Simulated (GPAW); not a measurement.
# Bands by layer and vacuum level of monolayer T-VS2, part 4 of 4

Aim: the bands that angle-resolved photoemission would see on monolayer T-VS2, and the vacuum level.

GPAW 26.7.0; DFT, PBEsol, PAW datasets of GPAW, plane waves, scalar-relativistic.

So far: The structure; The crystal that the slab is cut from; Relaxation; Bands by layer.

## Step 4: Bands by layer (continued)

Peaks of A(k,E) at the labelled points: for each region the eleven nearest the zero at most, each over 6 % of that point's highest, and the highest may be left out; weight and spread sum the levels within three half widths or 0.3 eV, so near peaks share levels. Peaks of the spectral function, the first 40 of 74 rows:

| point | weight on | E (eV) | A (1/eV) | weight near the peak | rms spread of levels (eV) |
| --- | --- | --- | --- | --- | --- |
| K | total | -4.7 | 13.66 | 6 | 0.079 |
| K | total | -3.16 | 7.195 | 2 | 0.009 |
| K | total | -2.78 | 10.36 | 4 | 0.053 |
| K | total | 0.28 | 3.778 | 1 | 0 |
| K | total | 0.66 | 7.218 | 3 | 0.116 |
| K | total | 0.9 | 4.802 | 3 | 0.116 |
| K | total | 1.22 | 6.97 | 2 | 0 |
| K | total | 2.56 | 7.23 | 4 | 0.135 |
| K | total | 2.82 | 7.211 | 4 | 0.135 |
| K | top | -4.68 | 3.968 | 1.75 | 0.08 |
| K | top | -3.16 | 2.678 | 0.768 | 0.009 |
| K | top | -2.78 | 3.065 | 1.171 | 0.053 |
| K | top | 0.3 | 0.275 | 0.055 | 0 |
| K | top | 0.66 | 1.172 | 0.401 | 0.086 |
| K | top | 1.22 | 1.094 | 0.321 | 0 |
| K | top | 2.56 | 1.828 | 1.007 | 0.135 |
| K | top | 2.82 | 1.795 | 1.007 | 0.135 |
| K | middle | -4.72 | 2.65 | 1.123 | 0.073 |
| K | middle | -2.78 | 2.957 | 1.179 | 0.053 |
| K | middle | 0.28 | 2.42 | 0.663 | 0 |
| K | middle | 0.66 | 3.859 | 1.706 | 0.12 |
| K | middle | 0.9 | 2.946 | 1.706 | 0.12 |
| K | middle | 1.22 | 3.82 | 1.092 | 0 |
| K | middle | 2.56 | 2.407 | 1.343 | 0.134 |
| K | middle | 2.82 | 2.468 | 1.343 | 0.134 |
| Γ | total | -5.18 | 4.729 | 2 | 0.06 |
| Γ | total | -3.08 | 8.046 | 4 | 0.089 |
| Γ | total | -2.92 | 8.084 | 4 | 0.089 |
| Γ | total | -1.8 | 6.504 | 2 | 0.002 |
| Γ | total | -0.52 | 6.894 | 2 | 0 |
| Γ | total | 0.16 | 17.46 | 7 | 0.057 |
| Γ | total | 0.64 | 4.154 | 1 | 0 |
| Γ | top | -5.18 | 1.25 | 0.529 | 0.06 |
| Γ | top | -3.08 | 1.451 | 0.732 | 0.089 |
| Γ | top | -2.92 | 1.513 | 0.732 | 0.089 |
| Γ | top | -1.8 | 1.921 | 0.597 | 0.002 |
| Γ | top | -0.52 | 0.58 | 0.137 | 0 |
| Γ | top | 0.18 | 5.054 | 1.859 | 0.05 |
| Γ | top | 0.64 | 1.064 | 0.248 | 0 |
| Γ | middle | -5.22 | 1.845 | 0.779 | 0.06 |

From the Fermi level. The planar mean, electrostatic potential by z:

z (Å), planar mean, electrostatic potential (eV) and a bar from the least value:
```
      0.0        5.6 ##############################
      0.5        5.6 ##############################
      1.0        5.6 ##############################
      1.5        5.6 ##############################
      2.0        5.6 ##############################
      2.5        5.6 ##############################
      3.0        5.6 ##############################
      3.5        5.6 ##############################
      4.0        5.6 ##############################
      4.5        5.6 ##############################
      5.0        5.6 ##############################
      5.5        5.5 ##############################
      6.0        5.2 #############################
      6.5        3.6 ###########################
      7.0       -3.7 ##################
      7.5      -17.4 
      8.0       -7.3 #############
      8.5       -8.6 ############
      9.0      -13.7 #####
      9.5       -6.4 ##############
     10.0      -10.6 #########
     10.5      -14.9 ###
     11.0       -0.3 ######################
     11.5        4.4 ############################
     12.0        5.4 ##############################
     12.5        5.6 ##############################
     13.0        5.6 ##############################
     13.5        5.6 ##############################
     14.0        5.6 ##############################
     14.5        5.6 ##############################
     15.0        5.6 ##############################
     15.5        5.6 ##############################
     16.0        5.6 ##############################
     16.5        5.6 ##############################
     17.0        5.6 ##############################
     17.5        5.6 ##############################
```

The DOS has structure finer than the step of the table below, so its rows give means over 1 eV, whole bins alone (the curve runs from -15.5 to 5.8 eV). Peaks (eV: height): -12.2: 5.24, -4.7: 4.76, -3.1: 5.09, -2.0: 2.78, -1.5: 2.70, 0.7: 4.43, 3.1: 3.79.

DOS against E, zero at the Fermi level; means over each step:

| E (eV) | DOS (states/eV/cell) |
| --- | --- |
| -15 | 5.0e-5 |
| -14 | 0.412 |
| -13 | 1.40 |
| -12 | 2.19 |
| -11 | 0 |
| -10 | 0 |
| -9 | 0 |
| -8 | 0 |
| -7 | 0 |
| -6 | 0.340 |
| -5 | 2.41 |
| -4 | 2.01 |
| -3 | 3.76 |
| -2 | 2.32 |
| -1 | 1.32 |
| 0 | 1.92 |
| 1 | 3.61 |
| 2 | 1.17 |
| 3 | 2.90 |
| 4 | 0.244 |
| 5 | 0.176 |

Electrostatic potential energy averaged over the atom's compensation charge by atom:

| atom | electrostatic potential energy averaged over the atom's compensation charge (eV) |
| --- | --- |
| S1 | -189 |
| V2 | -75 |
| S3 | -189 |

States with weight above 0.08 nearest the zero at K of the zone, within the window kept, -5.9 to 2.9 eV (levels that the program groups as degenerate share a row):

| E (eV) | weight, total | weight, top | weight, middle | spin |
| --- | --- | --- | --- | --- |
| -3.18 | 1.00 | 0.38 | 0.05 | up |
| -3.16 | 1.00 | 0.39 | 0.05 | down |
| -2.82 | 2.00 | 0.58 | 0.60 | up |
| -2.71 | 2.00 | 0.59 | 0.58 | down |
| 0.28 | 1.00 | 0.06 | 0.66 | up |
| 0.67 | 2.00 | 0.34 | 1.05 | up |
| 0.91 | 1.00 | 0.06 | 0.66 | down |
| 1.23 | 2.00 | 0.32 | 1.09 | down |
| 2.56 | 2.00 | 0.51 | 0.66 | up |
| 2.83 | 2.00 | 0.50 | 0.68 | down |

States with weight above 0.08 nearest the zero at Γ of the zone, within the window kept, -5.9 to 2.9 eV (levels that the program groups as degenerate share a row):

```
E (eV)  weight, total  weight, top  weight, middle  spin
 -3.08           2.00         0.35            0.84    up
 -2.91           2.00         0.38            0.79  down
 -1.79           1.00         0.30            0.18    up
 -1.79           1.00         0.30            0.18  down
 -0.53           2.00         0.14            1.25    up
  0.08           1.00         0.25            0.21    up
  0.09           2.00         0.14            1.25  down
  0.17           2.00         0.73            0.13  down
  0.22           2.00         0.73            0.13    up
  0.65           1.00         0.25            0.22  down
```

States with weight above 0.08 nearest the zero at M of the zone, within the window kept, -5.9 to 2.9 eV (levels that the program groups as degenerate share a row):

```csv
E (eV),"weight, total","weight, top","weight, middle",spin
-2.28,1.00,0.31,0.24,up
-2.25,1.00,0.31,0.24,down
-1.46,1.00,0.33,0.12,down
-1.44,1.00,0.33,0.13,up
-0.85,1.00,0.23,0.33,up
-0.35,1.00,0.22,0.34,down
0.42,1.00,0.01,0.89,up
0.93,1.00,0.07,0.71,up
1.06,1.00,0.02,0.88,down
1.58,1.00,0.06,0.72,down
```

The largest force component on a free atom is 0.008 eV/Å, so the atoms are at rest for these settings too.

## Step 5: Summary of results

| Property | Result |
| --- | --- |
| work function | 5.63 eV |

What this shows: The Fermi level of monolayer T-VS2 lies 5.63 eV below the vacuum. The state is magnetic, reached from one typed start. The structure comes from a computed Materials Project entry, not from a measurement. The in-plane lattice is the parent's, not this functional's own. Small or evenly spaced maxima in the DOS and spectra can be ripples of the k-mesh.

Run times and hardware (GPAW, PBEsol, VS2, 3 atoms, cutoff 420 eV), all on 4 MPI ranks of Arm Neoverse V1, shared host:

| run | k-mesh | wall time |
| --- | --- | --- |
| SCF | 8×8×8 | 95 s |
| relaxation | 12×12×1 | 2.9 min |
| SCF and bands | 12×12×1 | 1.9 min |

[Logs are printed without paths, hosts, clocks, repeated set-up lines and the standing remarks that a program may print on its own settings, such as how far it seeks lower states.]

[Hosts, paths, dates, database ids (printed as entryN), source tags and the programs' standing remarks are cut or masked in the printed files.]

[Maps of the electrostatic potential energy from the unnamed code leave out the sawtooth potential of an applied field or a dipole correction, so their vacuum need not be flat; work functions include it.]
